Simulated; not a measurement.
# MnS (Fm-3m): how robust is the cRPA U?

What does U in MnS (Fm-3m) depend on besides the window?

Method: constrained RPA on PBE, plane waves, PAW.

The database entry behind the starting cell differs from later determinations by our own check (an axis about 0.2 % short against later determinations), so it need not match the best structure at ambient conditions.

### 1. The starting structure

It takes space group Fm-3m (No. 225, cubic). Conventional cell: a = 5.209 Å, b = 5.209 Å, c = 5.209 Å, α = 90.00°, β = 90.00°, γ = 90.00°. Mn has 6 S at 2.60 Å nearest. Nearest to S lie 6 Mn at 2.60 Å. Farther neighbours and most contacts between anions are not listed.

The cell and positions come from the Crystallography Open Database and are kept as given unless a step says otherwise. The program's search for lower electronic states was switched off, so nothing shows that the state found is the lowest. The default PAW set here is soft_2. Its files were made with PBE.

### 2. Base: Mn d, bands v3 to c2, 6×6×6 mesh, medium accuracy

Constrained RPA screens the interaction with every transition except those inside the target bands, which a later many-body model would treat itself.

input.yaml reads:

```yaml
crystal:
  lattice:
    - [0.0, -2.6045, -2.6045]
    - [2.6045, 0.0, -2.6045]
    - [2.6045, -2.6045, 0.0]
  atoms:
    - { symbol: Mn, position: [0.0, 0.0, 0.0] }
    - { symbol: S, position: [0.5, 0.5, 0.5] }
kpoints:
  mp_grid: { grid: [12, 12, 12] }
hamiltonian:
  xc: pbe
scf:
  occupations: { method: gaussian, width: 0.08 }
  n_extra_bands: 19
  max_iter: 150
  lower_state_search: "off"
output:
  crpa:
    kmesh: [6, 6, 6]
    target_bands: [v3, c2]
    projections: [{ species: Mn, l: d, shell: 3 }]
  local_orbitals:
    kmesh: [6, 6, 6]
    orbitals: [{ species: Mn, l: d, shell: 3 }]
    window: { bands: [v3, c2] }
    seedname: lo
```

Launch:

```console
$ dft run input.yaml --threads 4 --pin off --max-ram 14745MiB --backend cpu --events-out ev --progress --plain --runs-dir out
```

Numbers of over 12 decimals in the logs are rounded to 6 here.

The log of the run:

```text
scf.n_extra_bands = 19 over 11 filled bands (N_el = 21.0): the run solves 30 bands
Engine: dft, aarch64-unknown-linux-gnu
Pseudopotentials: kind: paw
Pseudopotential: Mn, paw, valence charge 15, recommended cutoff 420 eV (normal), Mn.paw
Pseudopotential: S, paw, valence charge 6, recommended cutoff 420 eV (normal), S.paw
Functional definition: PBE
  parameter kappa = 0.804
  parameter beta = 0.066725
  exchange = pbe_x(kappa = kappa, mu = beta*pi^2/3)
  correlation = pbe_c(beta = beta)
Crystal: 2 atoms, lattice volume = 35.335 Å³
Basis set: ecut = 420 eV, 701 PW (Γ)
Bands: 30, of which v1, the nominal top of the filled ones, is band 11 counted from 1 (10 counted from 0)
Symmetry: 48 space group operations
Space group: Fm-3m (ITA 225), of the structure as read, at distance tolerance 3.3e-5 Å
k-points: 72 of 1728
Non-local potential: Mn, projectors of the file, l = 0: 3, l = 1: 2, l = 2: 3, l = 3: 1
Non-local potential: S, projectors of the file, l = 0: 2, l = 1: 2, l = 2: 2
PAW form: soft (Blöchl's): semilocal exchange-correlation on the pseudo side does not see the compensation charge
PAW one-centre angular grid: Mn, 590 points (default); XC on 64 Gauss nodes
PAW one-centre angular grid: S, 110 points (default); XC on 64 Gauss nodes
Initial density: superposition of atomic densities (neutral atoms: chi_scale 0, normalization atom), corrected by the library's trained network
Initial wavefunctions: pseudopotential atomic-orbital guess
Functional: x = pbe(κ = 0.804, μ = 0.219515), c = pbe(β = 0.066725)
SCF iter   1: F=—  HF=-4799.663005 eV  |F-HF|=—  |Δ(HF+E_count)|=         —  Δρ=1.70e-3  dr2=1.24e-3  ethr=1.77e-3  ⟨swp⟩=4.9  Hψ=9516  notcnv=0  defer=362
preconditioner: auto → Kerker (q_TF=auto, 2.502 Å⁻¹)  [metal: Δε(μ)=0.003 eV  Ē_g=19.340 eV  σ=0.080 eV  W_gap=0.02  n_scr=14 (ndim 8)  ℏωp=22.5 eV  f_vac=0.000  D(μ)=11.78/eV (n_scr^D=282)]
SCF iter   2: F=—  HF=-4799.663233 eV  |F-HF|=—  |Δ(HF+E_count)|=   2.28e-4  Δρ=5.65e-4  dr2=1.43e-4  ethr=5.90e-6  ⟨swp⟩=1.9  Hψ=2944  notcnv=0  defer=639
SCF iter   3: F=—  HF=-4799.663304 eV  |F-HF|=—  |Δ(HF+E_count)|=   7.08e-5  Δρ=2.68e-4  dr2=3.67e-5  ethr=6.83e-7  ⟨swp⟩=2.7  Hψ=1860  notcnv=0  defer=639
SCF iter   4: F=—  HF=-4799.663311 eV  |F-HF|=—  |Δ(HF+E_count)|=   7.60e-6  Δρ=8.19e-5  dr2=2.21e-6  ethr=1.75e-7  ⟨swp⟩=1.7  Hψ=1595  notcnv=0  defer=639
iter 5 did not close the SCF: its close was put off for the readings that it lacked (scf_convergence_deferred on its scf_iter line)
SCF iter   5: F=-4799.663311 eV  HF=-4799.663311 eV  |F-HF|=7.49e-8  |Δ(HF+E_count)|=   8.21e-8  Δρ=1.77e-5  dr2=8.52e-8  ethr=1.05e-8  ⟨swp⟩=2.2  Hψ=1619  notcnv=0  defer=639
SCF iter   6: F=-4799.663311 eV  HF=-4799.663311 eV  |F-HF|=5.38e-9  |Δ(HF+E_count)|=   9.26e-8  Δρ=6.23e-6  dr2=1.14e-8  ethr=4.06e-10  ⟨swp⟩=6.0  Hψ=10639  notcnv=0
SCF 1 converged in 6 iterations: F = -4799.663311 eV  dr2 = 1.14e-8
[...]
NSCF: frozen V_eff on 19 k-points
NSCF: frozen V_eff on 16 k-points
[...]
cRPA screening: q 1/216
cRPA screening: q 2/216
cRPA screening: q 10/216 (q-point 3)
cRPA screening: q 18/216 (q-point 4)
cRPA screening: q 22/216 (q-point 8)
cRPA screening: q 28/216 (q-point 9)
cRPA screening: q 52/216 (q-point 10)
cRPA screening: q 76/216 (q-point 11)
cRPA screening: q 100/216 (q-point 12)
cRPA screening: q 112/216 (q-point 15)
cRPA screening: q 118/216 (q-point 16)
cRPA screening: q 142/216 (q-point 17)
cRPA screening: q 154/216 (q-point 22)
cRPA screening: q 157/216 (q-point 52)
cRPA screening: q 181/216 (q-point 53)
cRPA screening: q 205/216 (q-point 59)
SCF converged after 6 iterations
Free energy (F): -4799.663311 eV
Harris-Foulkes:  -4799.663311 eV  (|F-HF|=5.38e-9)
Internal energy: -4799.625590 eV  (E = F + TS)
E sigma→0 (E₀):  -4799.644451 eV
Entropy (-TS):   -0.037721 eV (-18.861 meV/atom)
Fermi energy:    9.746821 eV
--- Per-component energies (eV) ---
  E_band       = -293.009685
  E_kinetic    = 407.236038
  E_local      = -2455.156789  (includes V_loc(G=0)·N_el)
  E_nonlocal   = 275.136755
  E_hartree    = 1008.830225
  E_xc         = -206.786077
  E_vxc        = -227.665813  (∫ρ·V_xc dr)
  E_paw        = -1903.771560  (= ΣΔE_a)
  E_vpaw       = -310.215101  (= ΣTr[D̂ρ^β])
  E_aug_tail   = -0.000007  (compensation charges beyond the density's cutoff)
  E_ewald      = -1925.114175
  E_smearing   = -0.037721  (= −TS)
  E_closure    = -0.000000  (closes the sum)
  Σ components = -4799.663311   (vs F -4799.663311, Δ=0.00e0)
--- Band table (eV; the first three rows and the last of 72) ---
  k-point 0: bands = [... 7 lower, 8.0745, 8.8749, 8.8749, 8.8749, 8.9504, 8.9504, 12.3080, 19.1373, ... 15 higher]
  k-point 1: bands = [... 7 lower, 7.7202, 8.9262, 8.9262, 9.0537, 9.3411, 9.3411, 12.7353, 18.5217, ... 15 higher]
  k-point 2: bands = [... 7 lower, 7.1949, 9.0444, 9.0444, 9.2305, 9.9961, 9.9961, 13.5968, 17.6748, ... 15 higher]
  k-point 71: bands = [... 7 lower, 5.4960, 9.4935, 9.4935, 9.7755, 9.8894, 9.9012, 14.9122, 17.3165, ... 15 higher]
--- cRPA (band scheme, projected local orbitals): target bands 9..13 (1-based), 5 Wannier function(s), 6×6×6 mesh, 26 bands' worth read of 31 solved, ecut_chi 136.0 eV, v(q+G=0) probe_charge, pair densities all_electron ---
  bands read: the sum over 26 bands ends inside a degenerate multiplet in 1 slot, whose members it reads at an even weight; the widest, k=0: bands 25 to 27 (counted from 1) at 2/3 each
  χ-basis size per q: N_G = 116..138
  window electrons = 5.0000, filled by tetrahedron_uncorrected; constrained ε̄⁻¹(q = 0, 0) head = 0.161018; min gauge Gram eig = 0.5857
  Kanamori averages over each shell's own Wannier functions (sites counted from 0, functions from 1):
    Site 0, 3D, 5 of 5 d orbitals (Wannier functions 1, 2, 3, 4, 5; wannier90's mr 1, 2, 3, 4, 5):
      screened: U = 3.5257 eV, U' = 2.5726 eV, J = 0.4703 eV
      screened d-shell averages: U_bar = F0 = 2.7632 eV, J_bar = 0.6609 eV
      screened, to within: U = 8.0e-3 eV, U' = 8.0e-3 eV, J = 6.6e-4 eV
      screened d-shell averages, to within: U_bar = 6.9e-3 eV, J_bar = 9.4e-4 eV
      bare: V = 18.1265 eV, V' = 16.8534 eV, J = 0.6007 eV
      bare d-shell averages: V_bar = F0 = 17.1080 eV, J_bar = 0.8553 eV
  Hermiticity witness max|P − P†| over intra, direct and exchange elements: 1.42e-14 eV (screened), 1.32e-23 eV (bare)
  Reality witness max|Im| over intra, direct and exchange elements: 3.15e-19 eV (screened), 5.00e-19 eV (bare)
```

Elapsed: 2.5 min, on 4 threads of Arm Neoverse V1, shared host; peak memory 0.51 GiB; 9.4 min of CPU time.

Numbers from this step:

```yaml
u: 3.526 eV
u_prime_inter_orbital: 2.573 eV
j: 0.4703 eV
bare_v: 18.13 eV
bare_j: 0.6007 eV
stated_bound_on_u: 0.007967 eV
u_over_bare_v: 0.1945
electrons_in_the_window: 5.000
head_of_the_constrained_inverse_dielectric_matrix: 0.1610
least_eigenvalue_of_the_projection_s_overlap: 0.5857
target_functions: 5
bands_in_the_sums: 26
r_m_s_miss_of_the_model_bands: 0.02852 eV
width_of_the_target_bands: 3.703 eV
weight_of_the_projected_orbitals_in_the_window: 0.8858
```

On the Mn d shell, screening brings the on-site interaction from 18.1 eV down to U = 3.53 eV.

### 3. Changed: 4×4×4 mesh

input.yaml, the sections that differ from step 2:

```yaml
output:
  crpa:
    kmesh: [4, 4, 4]
    target_bands: [v3, c2]
    projections: [{ species: Mn, l: d, shell: 3 }]
# crystal, kpoints, hamiltonian, scf: as in step 2
```

The log of the run:

```text
[...]
Crystal: 2 atoms, lattice volume = 35.335 Å³
Basis set: ecut = 420 eV, 701 PW (Γ)
Bands: 30, of which v1, the nominal top of the filled ones, is band 11 counted from 1 (10 counted from 0)
Symmetry: 48 space group operations
[...]
k-points: 72 of 1728
[...]
SCF iter   1: F=—  HF=-4799.663005 eV  |F-HF|=—  |Δ(HF+E_count)|=         —  Δρ=1.70e-3  dr2=1.24e-3  ethr=1.77e-3  ⟨swp⟩=4.9  Hψ=9516  notcnv=0  defer=362
[...]
SCF iter   6: F=-4799.663311 eV  HF=-4799.663311 eV  |F-HF|=5.38e-9  |Δ(HF+E_count)|=   9.26e-8  Δρ=6.23e-6  dr2=1.14e-8  ethr=4.06e-10  ⟨swp⟩=6.0  Hψ=10639  notcnv=0
SCF 1 converged in 6 iterations: F = -4799.663311 eV  dr2 = 1.14e-8
[...]
NSCF: frozen V_eff on 8 k-points
[...]
cRPA screening: q 1/64
cRPA screening: q 2/64
cRPA screening: q 10/64 (q-point 3)
cRPA screening: q 14/64 (q-point 6)
cRPA screening: q 20/64 (q-point 7)
cRPA screening: q 44/64 (q-point 8)
cRPA screening: q 56/64 (q-point 11)
cRPA screening: q 59/64 (q-point 28)
SCF converged after 6 iterations
Free energy (F): -4799.663311 eV
[...]
Internal energy: -4799.625590 eV  (E = F + TS)
E sigma→0 (E₀):  -4799.644451 eV
Entropy (-TS):   -0.037721 eV (-18.861 meV/atom)
Fermi energy:    9.746821 eV
[...]
--- Band table (eV; the first three rows and the last of 72) ---
  k-point 0: bands = [... 7 lower, 8.0745, 8.8749, 8.8749, 8.8749, 8.9504, 8.9504, 12.3080, 19.1373, ... 15 higher]
  k-point 1: bands = [... 7 lower, 7.7202, 8.9262, 8.9262, 9.0537, 9.3411, 9.3411, 12.7353, 18.5217, ... 15 higher]
  k-point 2: bands = [... 7 lower, 7.1949, 9.0444, 9.0444, 9.2305, 9.9961, 9.9961, 13.5968, 17.6748, ... 15 higher]
  k-point 71: bands = [... 7 lower, 5.4960, 9.4935, 9.4935, 9.7755, 9.8894, 9.9012, 14.9122, 17.3165, ... 15 higher]
[...]
χ-basis size per q: N_G = 116..137
[...]
screened: U = 3.5180 eV, U' = 2.5607 eV, J = 0.4751 eV
      screened d-shell averages: U_bar = F0 = 2.7522 eV, J_bar = 0.6665 eV
      screened, to within: U = 7.8e-3 eV, U' = 7.8e-3 eV, J = 6.8e-4 eV
      screened d-shell averages, to within: U_bar = 6.7e-3 eV, J_bar = 9.5e-4 eV
      bare: V = 18.2782 eV, V' = 17.0000 eV, J = 0.6048 eV
      bare d-shell averages: V_bar = F0 = 17.2556 eV, J_bar = 0.8604 eV
[...]
```

The job ended after 25 s (4 threads; peak memory 0.43 GiB; 91 s of CPU time).

Numbers from this step:

```
U                                                 : 3.518 eV
U prime (inter-orbital)                           : 2.561 eV
J                                                 : 0.4751 eV
bare V                                            : 18.28 eV
bare J                                            : 0.6048 eV
stated bound on U                                 : 0.007731 eV
U over bare V                                     : 0.1925
electrons in the window                           : 5.000
head of the constrained inverse dielectric matrix : 0.1536
least eigenvalue of the projection's overlap      : 0.5966
target functions                                  : 5
bands in the sums                                 : 26
width of the target bands                         : 3.703 eV
weight of the projected orbitals in the window    : 0.8858
```

On the Mn d shell, screening brings the on-site interaction from 18.3 eV down to U = 3.52 eV.

### 4. Changed: 8×8×8 mesh

Changes to input.yaml since step 3:

```diff
@@ -19,3 +19,3 @@
   crpa:
-    kmesh: [4, 4, 4]
+    kmesh: [8, 8, 8]
     target_bands: [v3, c2]
```

The log of the run:

```text
[...]
Crystal: 2 atoms, lattice volume = 35.335 Å³
Basis set: ecut = 420 eV, 701 PW (Γ)
Bands: 30, of which v1, the nominal top of the filled ones, is band 11 counted from 1 (10 counted from 0)
Symmetry: 48 space group operations
[...]
k-points: 72 of 1728
[...]
χ-basis size per q: N_G = 116..137
[...]
screened: U = 3.5130 eV, U' = 2.5617 eV, J = 0.4695 eV
      screened d-shell averages: U_bar = F0 = 2.7520 eV, J_bar = 0.6597 eV
      screened, to within: U = 8.2e-3 eV, U' = 8.2e-3 eV, J = 6.6e-4 eV
      screened d-shell averages, to within: U_bar = 7.1e-3 eV, J_bar = 9.3e-4 eV
      bare: V = 18.0922 eV, V' = 16.8204 eV, J = 0.5999 eV
      bare d-shell averages: V_bar = F0 = 17.0748 eV, J_bar = 0.8542 eV
[...]
[key lines of the parts left out:]
SCF converged after 6 iterations
Free energy (F): -4799.663311 eV
Fermi energy:    9.746821 eV
```

It took 11 min on 4 threads; peak memory 0.64 GiB.

This step gave:

```yaml
u: 3.513 eV
u_prime_inter_orbital: 2.562 eV
j: 0.4695 eV
bare_v: 18.09 eV
bare_j: 0.5999 eV
stated_bound_on_u: 0.008142 eV
u_over_bare_v: 0.1942
electrons_in_the_window: 5.000
head_of_the_constrained_inverse_dielectric_matrix: 0.1594
least_eigenvalue_of_the_projection_s_overlap: 0.5893
target_functions: 5
bands_in_the_sums: 26
width_of_the_target_bands: 3.703 eV
weight_of_the_projected_orbitals_in_the_window: 0.8858
```

On the Mn d shell, screening brings the on-site interaction from 18.1 eV down to U = 3.51 eV.

### 5. Changed: sums over states on smooth products

Changes to input.yaml since step 4:

```diff
@@ -19,4 +19,8 @@
   crpa:
-    kmesh: [8, 8, 8]
+    kmesh: [6, 6, 6]
     target_bands: [v3, c2]
     projections: [{ species: Mn, l: d, shell: 3 }]
+    accuracy: sum_over_states
+    pair_densities: pseudo
+    n_empty_bands: 22
+    ecut_chi: 136
```

The log of the run:

```text
[...]
Crystal: 2 atoms, lattice volume = 35.335 Å³
Basis set: ecut = 420 eV, 701 PW (Γ)
Bands: 30, of which v1, the nominal top of the filled ones, is band 11 counted from 1 (10 counted from 0)
Symmetry: 48 space group operations
[...]
k-points: 72 of 1728
[...]
χ-basis size per q: N_G = 116..138
[...]
U and J over all bands: no bound (output.crpa.accuracy: sum_over_states); those below are of the sums over the bands read on the sphere of ecut_chi alone
[...]
screened: U = 3.8316 eV, U' = 2.6749 eV, J = 0.5681 eV
      screened d-shell averages: U_bar = F0 = 2.9063 eV, J_bar = 0.7994 eV
      bare: V = 18.1265 eV, V' = 16.8534 eV, J = 0.6007 eV
      bare d-shell averages: V_bar = F0 = 17.1080 eV, J_bar = 0.8553 eV
[...]
[key lines of the parts left out:]
SCF converged after 6 iterations
Free energy (F): -4799.663311 eV
Fermi energy:    9.746821 eV
```

Elapsed: 7.4 s, on 4 threads; peak memory 0.42 GiB; 24 s of CPU time.

This variant gives U = 3.83 eV against 3.53 eV. It is a finite sum over empty states with no bound on its error and stays out of the table below.

### 6. Changed: accuracy high

Changes to input.yaml since step 5:

```diff
@@ -22,5 +22,2 @@
     projections: [{ species: Mn, l: d, shell: 3 }]
-    accuracy: sum_over_states
-    pair_densities: pseudo
-    n_empty_bands: 22
-    ecut_chi: 136
+    accuracy: high
```

The log of the run:

```text
[...]
Crystal: 2 atoms, lattice volume = 35.335 Å³
Basis set: ecut = 420 eV, 701 PW (Γ)
Bands: 30, of which v1, the nominal top of the filled ones, is band 11 counted from 1 (10 counted from 0)
Symmetry: 48 space group operations
[...]
k-points: 72 of 1728
[...]
χ-basis size per q: N_G = 116..138
[...]
screened: U = 3.5268 eV, U' = 2.5735 eV, J = 0.4704 eV
      screened d-shell averages: U_bar = F0 = 2.7642 eV, J_bar = 0.6610 eV
      screened, to within: U = 4.3e-4 eV, U' = 4.3e-4 eV, J = 6.5e-5 eV
      screened d-shell averages, to within: U_bar = 3.3e-4 eV, J_bar = 9.0e-5 eV
      bare: V = 18.1265 eV, V' = 16.8534 eV, J = 0.6007 eV
      bare d-shell averages: V_bar = F0 = 17.1080 eV, J_bar = 0.8553 eV
[...]
[key lines of the parts left out:]
SCF converged after 6 iterations
Free energy (F): -4799.663311 eV
Fermi energy:    9.746821 eV
```

Wall time 4.2 min (4 threads); peak memory 0.57 GiB.

Numbers from this step:

```yaml
u: 3.527 eV
u_prime_inter_orbital: 2.573 eV
j: 0.4704 eV
bare_v: 18.13 eV
bare_j: 0.6007 eV
stated_bound_on_u: 4.24e-4 eV
u_over_bare_v: 0.1946
electrons_in_the_window: 5.000
head_of_the_constrained_inverse_dielectric_matrix: 0.1610
least_eigenvalue_of_the_projection_s_overlap: 0.5857
target_functions: 5
bands_in_the_sums: 26
width_of_the_target_bands: 3.703 eV
weight_of_the_projected_orbitals_in_the_window: 0.8858
```

On the Mn d shell, screening brings the on-site interaction from 18.1 eV down to U = 3.53 eV.

### 7. Changed: spin-orbit coupling, which the program doesn't serve

This step: constrained RPA on PBE with spin-orbit coupling, plane waves, PAW.

Changes to input.yaml since step 6:

```diff
@@ -17,2 +17,5 @@
   lower_state_search: "off"
+magnetization:
+  noncollinear: true
+  spin_orbit: true
 output:
@@ -22,2 +25 @@
     projections: [{ species: Mn, l: d, shell: 3 }]
-    accuracy: high
```

The log of the run:

```text
Error: output.crpa with magnetization.noncollinear: true — the cRPA pipeline runs scalar-band solve channels only (unpolarised or collinear) — spinor oscillator elements are not implemented; use a collinear or unpolarised deck, or drop the output.crpa: request
```

The job ended after 0.02 s (4 threads; peak memory 0.033 GiB).

The program refused the input before any cycle.

The program's message: “Error: output.crpa with magnetization.noncollinear: true — the cRPA pipeline runs scalar-band solve channels only (unpolarised or collinear) — spinor oscillator elements are not implemented; use a col …”

The fault put into this input: spin-orbit coupling, which the program doesn't serve.

### 8. Changed: volume +3 %

This step: constrained RPA on PBE, plane waves, PAW.

The cell differs from the one that the last finished run ended in (a 3.683 → 3.720 Å, b 3.683 → 3.720 Å, c 3.683 → 3.720 Å).

input.yaml, the sections that differ from step 7:

```yaml
crystal:
  lattice:
    - [0.0, -2.6302888059, -2.6302888059]
    - [2.6302888059, 0.0, -2.6302888059]
    - [2.6302888059, -2.6302888059, 0.0]
  atoms:
    - { symbol: Mn, position: [0.0, 0.0, 0.0] }
    - { symbol: S, position: [0.5, 0.5, 0.5] }
output:
  crpa:
    kmesh: [6, 6, 6]
    target_bands: [v3, c2]
    projections: [{ species: Mn, l: d, shell: 3 }]
  local_orbitals:
    kmesh: [6, 6, 6]
    orbitals: [{ species: Mn, l: d, shell: 3 }]
    window: { bands: [v3, c2] }
    seedname: lo
# kpoints, hamiltonian, scf: as in step 7
# magnetization: removed
```

The log of the run:

```text
[...]
Crystal: 2 atoms, lattice volume = 36.395 Å³
Basis set: ecut = 420 eV, 725 PW (Γ)
Bands: 30, of which v1, the nominal top of the filled ones, is band 11 counted from 1 (10 counted from 0)
Symmetry: 48 space group operations
[...]
k-points: 72 of 1728
[...]
χ-basis size per q: N_G = 124..138
[...]
screened: U = 3.5221 eV, U' = 2.5635 eV, J = 0.4737 eV
      screened d-shell averages: U_bar = F0 = 2.7552 eV, J_bar = 0.6654 eV
      screened, to within: U = 8.2e-3 eV, U' = 8.2e-3 eV, J = 6.7e-4 eV
      screened d-shell averages, to within: U_bar = 7.2e-3 eV, J_bar = 9.4e-4 eV
      bare: V = 18.2163 eV, V' = 16.9364 eV, J = 0.6049 eV
      bare d-shell averages: V_bar = F0 = 17.1924 eV, J_bar = 0.8609 eV
[...]
[key lines of the parts left out:]
SCF converged after 6 iterations
Free energy (F): -4799.506455 eV
Fermi energy:    9.315866 eV
```

Run time: 2.6 min. Hardware: 4 threads; peak memory 0.53 GiB; 9.8 min of CPU time.

This step gave:

* U: 3.522 eV
* U prime (inter-orbital): 2.563 eV
* J: 0.4737 eV
* bare V: 18.22 eV
* bare J: 0.6049 eV
* stated bound on U: 0.008188 eV
* U over bare V: 0.1933
* electrons in the window: 5.000
* head of the constrained inverse dielectric matrix: 0.1598
* least eigenvalue of the projection's overlap: 0.5927
* target functions: 5
* bands in the sums: 26
* r.m.s. miss of the model bands: 0.02656 eV
* width of the target bands: 3.507 eV
* weight of the projected orbitals in the window: 0.8899

On the Mn d shell, screening brings the on-site interaction from 18.2 eV down to U = 3.52 eV.

(Continued in part 2 of 2.)

[Paths, hosts, dates, memory and timing lines, banners, echoed tables and standing remarks are left out of the program output.]

[Logs are printed without paths, hosts, clocks, repeated set-up lines and the standing remarks that a program may print on its own settings, such as how far it seeks lower states.]

[Runs of the session that timed out or met a known fault of the program may be left out.]

[Hosts, paths, dates, database ids (printed as entryN), source tags and the programs' standing remarks are cut or masked in the printed files.]
